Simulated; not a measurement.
# LiNiPO4: paramagnetic NMR shifts

How far does Ni shift the 7Li, 31P and 17O resonances of LiNiPO4 at 320 K?

Method: DFT, PBEsol+U, plane-wave PAW, default files (PAW set soft_2), collinear spin, scalar-relativistic.

## (1) Starting point

Symmetry: Cmcm, No. 63, orthorhombic system. Conventional cell: a = 5.427 Å, b = 8.237 Å, c = 6.194 Å, α = 90.00°, β = 90.00°, γ = 90.00°. Ni has 6 O at 2.04 to 2.15 Å nearest. Nearest to P lie 4 O at 1.53 to 1.58 Å. O has 1 P at 1.58 Å and 1 Li at 2.10 Å and 2 Ni at 2.15 Å nearest. Nearest to O lie 1 P at 1.53 Å and 1 Li at 1.96 Å and 1 Ni at 2.04 Å. Nearest to Li lie 4 O at 1.96 to 2.10 Å. Farther neighbours and most contacts between anions are not listed.

Structure file:

```cif
data_structure
_symmetry_space_group_name_H-M 'P 1'
_symmetry_Int_Tables_number 1
_cell_length_a 4.9320
_cell_length_b 6.1944
_cell_length_c 4.9321
_cell_angle_alpha 90.000
_cell_angle_beta 113.247
_cell_angle_gamma 90.000
_cell_volume 138.44
loop_
_atom_site_label
_atom_site_type_symbol
_atom_site_fract_x
_atom_site_fract_y
_atom_site_fract_z
_atom_site_occupancy
Ni1 Ni 0.51409 0.25004 0.01412 1
Ni2 Ni 0.51409 0.74996 0.01412 1
P3 P 0.86351 0.00000 0.66500 1
P4 P 0.16499 0.50000 0.36350 1
O5 O 0.21221 0.00000 0.77835 1
O6 O 0.75085 0.00000 0.31633 1
O7 O 0.27830 0.50000 0.71220 1
O8 O 0.81633 0.50000 0.25080 1
O9 O 0.75903 0.79554 0.76924 1
O10 O 0.75903 0.20446 0.76924 1
O11 O 0.26924 0.29554 0.25902 1
O12 O 0.26924 0.70446 0.25902 1
Li13 Li 0.18381 0.00000 0.34265 1
Li14 Li 0.84269 0.50000 0.68380 1
```

The cell is a computed entry of the Materials Project; it need not be the form that is stable at ambient conditions. The atoms were relaxed beforehand at this level of theory at fixed cell, with all moments parallel.

## (2) The ferromagnetic state

The hyperfine field is read from the state with all Ni moments parallel, which stands for the saturated paramagnet. A Hubbard U holds the open shell closer to the ion than the plain functional does, which changes how much spin reaches the ligands.

The input, input.yaml:

```yaml
crystal:
  lattice:
    - [4.9319924037, 0.0, 0.0]
    - [0.0, 6.194388, 0.0]
    - [-1.9466524174, 0.0, 4.5316506419]
  atoms:
    - { symbol: Ni, position: [0.514092871, 0.2500407907, 0.0141230842], spin: 2.0 }
    - { symbol: Ni, position: [0.514092871, 0.7499592093, 0.0141230842], spin: 2.0 }
    - { symbol: P, position: [0.8635127125, 0.0, 0.6649966612] }
    - { symbol: P, position: [0.1649936256, 0.5, 0.3635036529] }
    - { symbol: O, position: [0.2122093421, 0.0, 0.7783495964] }
    - { symbol: O, position: [0.7508477215, 0.0, 0.3163287866] }
    - { symbol: O, position: [0.2783016506, 0.5, 0.7122014616] }
    - { symbol: O, position: [0.8163315032, 0.5, 0.2507982897] }
    - { symbol: O, position: [0.7590310856, 0.7955354047, 0.7692370094] }
    - { symbol: O, position: [0.7590310856, 0.2044645953, 0.7692370094] }
    - { symbol: O, position: [0.2692399199, 0.2955357461, 0.2590219282] }
    - { symbol: O, position: [0.2692399199, 0.7044642539, 0.2590219282] }
    - { symbol: Li, position: [0.1838089818, 0.0, 0.3426523021] }
    - { symbol: Li, position: [0.8426877099, 0.5, 0.6838037059] }
magnetization:
  spin_polarized: true
kpoints:
  mp_grid: { grid: [5, 4, 5] }
scf:
  lower_state_search: "off"
  occupations: { method: fermi_dirac, width: 0.02 }
hamiltonian:
  xc: pbesol
  hubbard: [{ species: Ni, l: d, u_eff: 5 }]
output:
  efg:
    contact_densities: true
    quadrupole_moments_barn: { Ni: 0.162, O: -0.02558, Li: -0.0401 }
  forces: false
  write_density: true
  write_potential: true
  elf: true
  volumetric_format: npy
```

Run with:

```
> dft run input.yaml --threads 4 --pin off --max-ram 8192MiB --backend cpu --events-out ev --progress --plain --runs-dir out
```

Numbers of over 12 decimals in the logs are rounded to 6 here.

Log:

```text
[a pick of lines, long numbers rounded; other set-up, energy and force rows are left out]
Functional definition: PBEsol
Crystal: 14 atoms, lattice volume = 138.445 Å³
Basis set: ecut = 420 eV, 2721 PW (Γ)
Symmetry: 2 space group operations
Magnetic group: BNS 6.18 (UNI 25), of the structure as read, at distance tolerance 5.2e-5 Å
k-points: 39 of 100 (time reversal used)
Functional: x = pbesol(κ = 0.804, μ = 0.123457), c = pbesol(β = 0.046)
SCF iter   1: F=—  HF=-18012.077012 eV  |F-HF|=—  |Δ(HF+E_count)|=         —  Δρ=2.92e-1 (↑8.23e-2 ↓2.92e-1)  dr2=1.64e2  dr2_m=1.54e1  M=0.429 μB ∫|m|=0.452 μB  β_m=0.30  ethr=3.10e-3  ⟨swp⟩=7.1  Hψ=22648  notcnv=0  defer=82
preconditioner: auto → Kerker (q_TF=auto, 2.584 Å⁻¹)  [metal: Δε(μ)=0.007 eV  Ē_g=16.371 eV  σ=0.020 eV  W_gap=0.09  n_scr=44 (ndim 8)  ℏωp=28.2 eV  f_vac=0.000  D(μ)=11.77/eV (n_scr^D=128)]
SCF iter   2: F=—  HF=-17986.433300 eV  |F-HF|=—  |Δ(HF+E_count)|=    2.56e1  Δρ=6.32e-2 (↑5.05e-2 ↓6.32e-2)  dr2=1.16e1  dr2_m=1.66e0  M=3.972 μB ∫|m|=4.002 μB  β_m=0.30  ethr=3.10e-3  ⟨swp⟩=4.0  Hψ=13577  notcnv=0  defer=542
preconditioner: auto → Resta (q_TF=auto, 2.584 Å⁻¹)  ε∞=4.4  [insulator: Δε(μ)=0.063 eV  Ē_g=15.224 eV  σ=0.020 eV  W_gap=0.56  n_scr=44 (ndim 8)  ℏωp=28.2 eV  f_vac=0.000  D(μ)=1.11/eV (n_scr^D=2)  ε∞_Penn≈4.4]
SCF iter   3: F=—  HF=-17984.888271 eV  |F-HF|=—  |Δ(HF+E_count)|=    1.55e0  Δρ=4.31e-2 (↑3.18e-2 ↓4.31e-2)  dr2=3.86e0  dr2_m=8.04e-1  M=4.000 μB ∫|m|=4.050 μB  β_m=0.30  ethr=3.10e-3  ⟨swp⟩=2.2  Hψ=8760  notcnv=0  defer=741
SCF iter   4: F=—  HF=-17985.254901 eV  |F-HF|=—  |Δ(HF+E_count)|=   3.67e-1  Δρ=3.04e-2 (↑2.07e-2 ↓3.04e-2)  dr2=1.48e0  dr2_m=2.68e-1  M=4.000 μB ∫|m|=4.067 μB  β_m=0.61  ethr=3.10e-3  ⟨swp⟩=2.1  Hψ=6435  notcnv=0  defer=774
SCF iter   5: F=—  HF=-17987.024726 eV  |F-HF|=—  |Δ(HF+E_count)|=    1.77e0  Δρ=7.75e-3 (↑7.59e-3 ↓7.75e-3)  dr2=7.90e-2  dr2_m=3.35e-2  M=4.000 μB ∫|m|=4.091 μB  β_m=0.72  ethr=1.48e-3  ⟨swp⟩=3.4  Hψ=9242  notcnv=0  defer=780
SCF iter   6: F=—  HF=-17987.231473 eV  |F-HF|=—  |Δ(HF+E_count)|=   2.07e-1  Δρ=1.52e-2 (↑7.60e-3 ↓1.52e-2)  dr2=4.51e-1  dr2_m=2.43e-2  M=4.000 μB ∫|m|=4.097 μB  β_m=0.72  ethr=7.90e-5  ⟨swp⟩=3.7  Hψ=10926  notcnv=0  defer=811
SCF iter   7: F=—  HF=-17987.135963 eV  |F-HF|=—  |Δ(HF+E_count)|=   9.55e-2  Δρ=2.88e-3 (↑1.35e-3 ↓2.88e-3)  dr2=1.58e-2  dr2_m=2.49e-3  M=4.000 μB ∫|m|=4.085 μB  β_m=0.73  ethr=7.90e-5  ⟨swp⟩=3.1  Hψ=9286  notcnv=0  defer=811
SCF iter   8: F=—  HF=-17987.134442 eV  |F-HF|=—  |Δ(HF+E_count)|=   1.52e-3  Δρ=9.04e-4 (↑4.95e-4 ↓9.04e-4)  dr2=1.80e-3  dr2_m=2.70e-4  M=4.000 μB ∫|m|=4.081 μB  β_m=0.85  ethr=1.58e-5  ⟨swp⟩=2.1  Hψ=7827  notcnv=0  defer=807
SCF iter   9: F=—  HF=-17987.135015 eV  |F-HF|=—  |Δ(HF+E_count)|=   5.73e-4  Δρ=7.29e-4 (↑3.49e-4 ↓7.29e-4)  dr2=8.84e-4  dr2_m=7.47e-5  M=4.000 μB ∫|m|=4.078 μB  β_m=0.87  ethr=1.80e-6  ⟨swp⟩=2.1  Hψ=8695  notcnv=0  defer=807
SCF iter  10: F=—  HF=-17987.135057 eV  |F-HF|=—  |Δ(HF+E_count)|=   4.15e-5  Δρ=3.44e-4 (↑9.31e-5 ↓3.44e-4)  dr2=1.30e-4  dr2_m=2.87e-5  M=4.000 μB ∫|m|=4.078 μB  β_m=0.94  ethr=8.84e-7  ⟨swp⟩=2.0  Hψ=6603  notcnv=0  defer=807
SCF iter  11: F=—  HF=-17987.135241 eV  |F-HF|=—  |Δ(HF+E_count)|=   1.84e-4  Δρ=1.99e-4 (↑1.44e-4 ↓1.99e-4)  dr2=7.17e-5  dr2_m=6.39e-6  M=4.000 μB ∫|m|=4.078 μB  β_m=0.93  ethr=1.30e-7  ⟨swp⟩=2.1  Hψ=7552  notcnv=0  defer=807
SCF iter  12: F=—  HF=-17987.135400 eV  |F-HF|=—  |Δ(HF+E_count)|=   1.59e-4  Δρ=7.58e-5 (↑3.18e-5 ↓7.58e-5)  dr2=7.92e-6  dr2_m=1.39e-6  M=4.000 μB ∫|m|=4.078 μB  β_m=0.96  ethr=7.17e-8  ⟨swp⟩=2.5  Hψ=8620  notcnv=0  defer=807
SCF iter  13: F=—  HF=-17987.135446 eV  |F-HF|=—  |Δ(HF+E_count)|=   4.57e-5  Δρ=5.00e-5 (↑2.65e-5 ↓5.00e-5)  dr2=4.79e-6  dr2_m=5.36e-7  M=4.000 μB ∫|m|=4.078 μB  β_m=0.98  ethr=7.92e-9  ⟨swp⟩=2.7  Hψ=8803  notcnv=0  defer=807
SCF iter  14: F=—  HF=-17987.135453 eV  |F-HF|=—  |Δ(HF+E_count)|=   7.45e-6  Δρ=3.83e-5 (↑3.37e-5 ↓3.83e-5)  dr2=4.84e-6  dr2_m=8.35e-8  M=4.000 μB ∫|m|=4.078 μB  β_m=0.80  ethr=4.79e-9  ⟨swp⟩=2.9  Hψ=8036  notcnv=0  defer=807
SCF iter  15: F=—  HF=-17987.135452 eV  |F-HF|=—  |Δ(HF+E_count)|=   5.74e-7  Δρ=1.45e-5 (↑7.39e-6 ↓1.45e-5)  dr2=2.87e-7  dr2_m=4.69e-8  M=4.000 μB ∫|m|=4.078 μB  β_m=0.90  ethr=4.79e-9  ⟨swp⟩=2.0  Hψ=7240  notcnv=0  defer=807
SCF iter  16: F=—  HF=-17987.135453 eV  |F-HF|=—  |Δ(HF+E_count)|=   2.29e-7  Δρ=1.34e-5 (↑8.63e-6 ↓1.34e-5)  dr2=3.80e-7  dr2_m=1.70e-8  M=4.000 μB ∫|m|=4.078 μB  β_m=0.90  ethr=1.00e-10  ⟨swp⟩=14.9  Hψ=26769  notcnv=0
SCF iter  17: F=-17987.135453 eV  HF=-17987.135453 eV  |F-HF|=2.57e-8  |Δ(HF+E_count)|=   6.52e-8  Δρ=4.83e-6 (↑3.17e-6 ↓4.83e-6)  dr2=4.74e-8  dr2_m=3.56e-9  M=4.000 μB ∫|m|=4.078 μB  ethr=1.00e-10  ⟨swp⟩=2.1  Hψ=17097  notcnv=0
SCF 1 converged in 17 iterations: F = -17987.135453 eV  dr2 = 4.74e-8
SCF converged after 17 iterations
Magnetization: 4.0000 μB (52.0000 up, 48.0000 down)
Absolute magnetization: 4.0749 μB (∫|ρ↑−ρ↓|, with the PAW one-centre terms)
Per-site moments (μB) at R_I (Å): [(1.706558, 0.840133), (1.706558, 0.840133), (0.00528461, 0.631421), (0.00528952, 0.631426), (0.059228, 0.653678), (0.059055, 0.653741), (0.059225, 0.653698), (0.059048, 0.653713), (0.027233, 0.631421), (0.027233, 0.631421), (0.027244, 0.631426), (0.027244, 0.631426), (-0.000198282, 0.807929), (-0.00019866, 0.807946)]
Free energy (F): -17987.135453 eV
Fermi energy:    8.122785 eV
--- PAW observables at the nuclei: V_zz in 10²¹ V/m², potentials from the cell's mean, atoms counted from 1 ---
  atom   1  Ni V_zz =    -4.049208   η = 0.0488   by run symmetry: allowed   C_q = -15.8613 MHz
            electrostatic potential = -3564.781258 V   contact ρ = 130107.742285 e/Å³   contact ρ_s (e/Å³): all electrons -2.169845, valence +3.044492
  atom   2  Ni V_zz =    -4.049208   η = 0.0488   by run symmetry: allowed   C_q = -15.8613 MHz
            electrostatic potential = -3564.781258 V   contact ρ = 130107.742285 e/Å³   contact ρ_s (e/Å³): all electrons -2.169845, valence +3.044492
  atom   3  P  V_zz =    -1.230657   η = 0.8985   by run symmetry: allowed
            electrostatic potential = -1490.839574 V   contact ρ = 15950.074007 e/Å³   contact ρ_s (e/Å³): all electrons +0.262161, valence +0.257682
  atom   4  P  V_zz =    -1.230983   η = 0.8984   by run symmetry: allowed
            electrostatic potential = -1490.837996 V   contact ρ = 15950.073821 e/Å³   contact ρ_s (e/Å³): all electrons +0.262496, valence +0.258009
  atom   5  O  V_zz =    +9.222329   η = 0.3837   by run symmetry: allowed   C_q = -5.7042 MHz
            electrostatic potential = -621.536354 V   contact ρ = 2142.456729 e/Å³   contact ρ_s (e/Å³): all electrons +0.847265, valence +0.942715
  atom   6  O  V_zz =    +9.222180   η = 0.3808   by run symmetry: allowed   C_q = -5.7041 MHz
            electrostatic potential = -621.537076 V   contact ρ = 2142.458564 e/Å³   contact ρ_s (e/Å³): all electrons +0.843765, valence +0.938955
  atom   7  O  V_zz =    +9.225894   η = 0.3833   by run symmetry: allowed   C_q = -5.7064 MHz
            electrostatic potential = -621.534840 V   contact ρ = 2142.455534 e/Å³   contact ρ_s (e/Å³): all electrons +0.847747, valence +0.943171
  atom   8  O  V_zz =    +9.224700   η = 0.3807   by run symmetry: allowed   C_q = -5.7057 MHz
            electrostatic potential = -621.535672 V   contact ρ = 2142.455815 e/Å³   contact ρ_s (e/Å³): all electrons +0.844503, valence +0.939656
  atom   9  O  V_zz =    +9.590163   η = 0.5085   by run symmetry: allowed   C_q = -5.9317 MHz
            electrostatic potential = -622.082454 V   contact ρ = 2142.198980 e/Å³   contact ρ_s (e/Å³): all electrons +0.475250, valence +0.517203
  atom  10  O  V_zz =    +9.590163   η = 0.5085   by run symmetry: allowed   C_q = -5.9317 MHz
            electrostatic potential = -622.082454 V   contact ρ = 2142.198980 e/Å³   contact ρ_s (e/Å³): all electrons +0.475250, valence +0.517203
  atom  11  O  V_zz =    +9.590252   η = 0.5087   by run symmetry: allowed   C_q = -5.9318 MHz
            electrostatic potential = -622.081210 V   contact ρ = 2142.199047 e/Å³   contact ρ_s (e/Å³): all electrons +0.475314, valence +0.517290
  atom  12  O  V_zz =    +9.590252   η = 0.5087   by run symmetry: allowed   C_q = -5.9318 MHz
            electrostatic potential = -622.081210 V   contact ρ = 2142.199047 e/Å³   contact ρ_s (e/Å³): all electrons +0.475314, valence +0.517290
  atom  13  Li V_zz =    -0.220337   η = 0.1034   by run symmetry: allowed   C_q = +0.2136 MHz
            electrostatic potential = -170.210557 V   contact ρ = 92.970159 e/Å³   contact ρ_s (e/Å³): all electrons -0.002024, valence -0.002003
  atom  14  Li V_zz =    -0.220524   η = 0.1027   by run symmetry: allowed   C_q = +0.2138 MHz
            electrostatic potential = -170.210166 V   contact ρ = 92.970073 e/Å³   contact ρ_s (e/Å³): all electrons -0.002025, valence -0.002003
--- Band table (eV; the first three rows and the last of 78) ---
  k-point 0 ↑: bands = ["-97.0422", "-97.0418", "-57.5904", "-57.5833", "-57.5691", "-57.5682", "-57.4977", "-57.4963", "-35.8843", "-35.8836", "-14.1066", "-13.6401", "-11.5161", "-11.3591", "-11.3284", "-11.2973", "-11.2859", "-11.0266", "-2.4240", "-1.4410", "-0.2236", "-0.1863", "-0.0263", "0.3806", "0.8061", "1.0901", "1.3161", "1.3442", "1.3524", "1.6888", "1.9648", "2.1239", "2.4889", "2.7987", "2.8544", "3.27 [...]
  k-point 1 ↑: bands = ["-97.0422", "-97.0418", "-57.5904", "-57.5833", "-57.5691", "-57.5682", "-57.4977", "-57.4963", "-35.8843", "-35.8837", "-14.0356", "-13.6554", "-11.4703", "-11.4477", "-11.3550", "-11.3171", "-11.2866", "-11.0731", "-2.1425", "-1.5432", "-0.1230", "-0.1170", "0.0627", "0.4194", "0.6673", "1.0414", "1.1031", "1.4815", "1.6192", "1.7908", "2.0921", "2.1714", "2.4822", "2.7499", "2.8469", "2.965 [...]
  k-point 2 ↑: bands = ["-97.0422", "-97.0418", "-57.5904", "-57.5833", "-57.5691", "-57.5682", "-57.4977", "-57.4963", "-35.8842", "-35.8838", "-13.8803", "-13.7116", "-11.6509", "-11.3569", "-11.3523", "-11.3206", "-11.3022", "-11.1924", "-1.8599", "-1.3784", "-0.1879", "-0.0620", "0.2371", "0.7061", "0.7226", "0.9952", "1.0416", "1.3700", "1.4087", "1.8659", "2.2919", "2.3464", "2.4629", "2.7847", "2.8481", "3.094 [...]
  k-point 38 ↓: bands = ["-94.8416", "-94.8416", "-55.4385", "-55.4385", "-55.4103", "-55.4103", "-55.3509", "-55.3509", "-35.8846", "-35.8842", "-13.7167", "-13.7153", "-11.4205", "-11.4189", "-11.2578", "-11.2573", "-11.0803", "-11.0800", "-1.4135", "-1.4110", "0.4103", "0.4104", "0.9906", "0.9910", "1.3935", "1.3937", "2.4098", "2.4115", "2.8652", "2.8662", "3.1423", "3.1432", "3.5535", "3.5536", "3.9045", "3.9063 [...]
Occupation matrices written to <dir>
```

Elapsed: 57 s, on 4 threads of AMD EPYC 7R43, shared host; peak memory 0.97 GiB.

The cell holds 4.00 μB on 2 Ni, so S = 1.00. The contact field is B = (2μ₀/3) μB ρ_s, 7.769 T for 1 e/Å³, and A_iso = γB/(2πS) sums over all ions. The valence part leaves out the polarisation of the shells that the files keep in the core (H has none; for Li and Na most or all inner electrons count as valence):

| site | atom | atoms in cell | links to Ni | field (T) | valence part (T) | A_iso (MHz) |
| --- | --- | --- | --- | --- | --- | --- |
| Li | 13 | 2 | 6 Ni through links of 103 to 108° (6) | -0.0157 | -0.0156 | -0.260 |
| P | 3 | 2 | 6 Ni through links of 128 to 132° (6) | 2.04 | 2.00 | 35.1 |
| O(1) | 5 | 4 | bonded to 2 Ni at 2.15 Å | 6.58 | 7.32 | -38.0 |
| O(2) | 9 | 4 | bonded to 1 Ni at 2.04 Å | 3.69 | 4.02 | -21.3 |

Spin density in the bc plane of the conventional cell at fractional x = 0.000, with atoms of Ni and P and O and Li within 0.2 Å of it.

Ten even steps from '_' (0.0 e/Å³) to '@' (5.2 e/Å³), each cell a mean:
```
____________________::++::____________________
______________________________________________
______________________________________________
______________________________________________
______________________________________________
______________________________________________
______________________________________________
____________________::++::____________________
____________________--@@**..__________________
______________________..______________________
______________________________________________
______________________________________________
______________________________________________
______________________________________________
______________________________________________
______________________..______________________
____________________::@@**..__________________
```
Columns run along b (8.2 Å), rows up along c (6.2 Å), edges of the conventional cell, whose origin can differ from the input's. Atoms in or near the plane, at fractional coordinates: Ni at (0.50, 0.00), Ni at (0.50, 0.50), P at (0.15, 0.75), P at (0.85, 0.25), O at (0.26, 0.55), O at (0.26, 0.95), O at (0.74, 0.05), O at (0.74, 0.45), Li at (0.83, 0.75), Li at (0.17, 0.25).

(Continued in part 2 of 2.)

[Logs are printed without paths, hosts, clocks, repeated set-up lines and the standing remarks that a program may print on its own settings, such as how far it seeks lower states.]

[Hosts, paths, dates, database ids (printed as entryN), source tags and the programs' standing remarks are cut or masked in the printed files.]
